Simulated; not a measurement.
# Polymorphs of C told apart by optics

Method, alike for all: unnamed code, PBE, independent particles, without spin-orbit coupling, line width 0.1 eV (Gaussian).

Structure 1:

It takes space group P6_3/mmc (No. 194, hexagonal). The conventional cell has a = 2.522 Å, b = 2.522 Å, c = 12.356 Å, α = 90.00°, β = 90.00°, γ = 120.00°. Around C on site f lie 4 C at 1.54 Å. C on site f has 4 C at 1.54 Å as nearest neighbours. C on site e is surrounded by 4 C at 1.54 Å.

Structure 2:

It takes space group Fd-3m (No. 227, cubic). Conventional cell: a = 3.567 Å, b = 3.567 Å, c = 3.567 Å, α = 90.00°, β = 90.00°, γ = 90.00°. C on site a is surrounded by 4 C at 1.54 Å.

Spectrum A:

```
E (eV)   Im ε
  0.00   0.00
  0.25   0.00
  0.50   0.00
  0.75   0.00
  1.00   0.00
  1.25   0.00
  1.50   0.00
  1.75   0.00
  2.00   0.00
  2.25   0.00
  2.50   0.00
  2.75   0.00
  3.00   0.00
  3.25   0.00
  3.50   0.00
  3.75   0.00
  4.00   0.00
  4.25   0.00
  4.50   0.00
  4.75   0.00
  5.00   0.00
  5.25   0.00
  5.50   0.09
  5.75   0.36
  6.00   0.88
  6.25   2.01
  6.50   2.10
  6.75   2.20
  7.00   2.61
  7.25   2.70
  7.50   2.84
  7.75   3.46
  8.00   4.18
  8.25   4.45
  8.50   4.72
  8.75   5.15
  9.00   5.53
  9.25   6.02
  9.50   7.18
  9.75   8.65
 10.00  10.34
```

Spectrum B:

E (eV), Im ε and a bar:
```
     0.00       0.00 
     0.25       0.00 
     0.50       0.00 
     0.75       0.00 
     1.00       0.00 
     1.25       0.00 
     1.50       0.00 
     1.75       0.00 
     2.00       0.00 
     2.25       0.00 
     2.50       0.00 
     2.75       0.00 
     3.00       0.00 
     3.25       0.00 
     3.50       0.00 
     3.75       0.00 
     4.00       0.00 
     4.25       0.00 
     4.50       0.00 
     4.75       0.00 
     5.00       0.00 
     5.25       0.00 
     5.50       0.05 
     5.75       1.20 #####
     6.00       1.89 ########
     6.25       2.31 #########
     6.50       2.63 ##########
     6.75       2.87 ###########
     7.00       3.10 ############
     7.25       3.33 #############
     7.50       3.54 ##############
     7.75       3.76 ###############
     8.00       3.99 ################
     8.25       4.25 #################
     8.50       4.53 ##################
     8.75       4.85 ###################
     9.00       5.23 #####################
     9.25       5.63 ######################
     9.50       6.15 ########################
     9.75       6.75 ###########################
    10.00       7.54 ##############################
```

Question: Match each spectrum to its structure.

Answer: A is structure 1 (P6_3/mmc, 5.7 Å³ an atom): least direct gap 5.31 eV, ε∞ = 5.92 along the first axis, strongest peak along the first axis at 10.95 eV. B is structure 2 (Fd-3m, 5.7 Å³ an atom): least direct gap 5.59 eV, ε∞ = 5.96 along the first axis, strongest peak along the first axis at 11.11 eV.

Measured cost of this study's runs, whether or not they are used above (PBE, C, cutoff 420 eV), on shared hosts:

| run | atoms | k-mesh | dense mesh | hardware | wall time |
| --- | --- | --- | --- | --- | --- |
| SCF and bands | 12 | 10×10×2 | – | 4 threads of Intel Xeon Platinum 8375C at 2.90GHz (Ice Lake) | 3.5 s |
| SCF and optical response | 12 | 10×10×2 | 9×9×2 | 4 threads of Intel Xeon Platinum 8375C at 2.90GHz (Ice Lake) | 25 s |
| SCF and bands | 2 | 11×11×11 | – | 4 threads of Intel Xeon at 2.50GHz (Skylake/Cascade Lake) | 0.83 s |
| SCF and optical response | 2 | 11×11×11 | 12×12×12 | 4 threads of Intel Xeon at 2.50GHz (Skylake/Cascade Lake) | 3.7 s |

[Logs are printed without paths, hosts, clocks, repeated set-up lines and the standing remarks that a program may print on its own settings, such as how far it seeks lower states.]
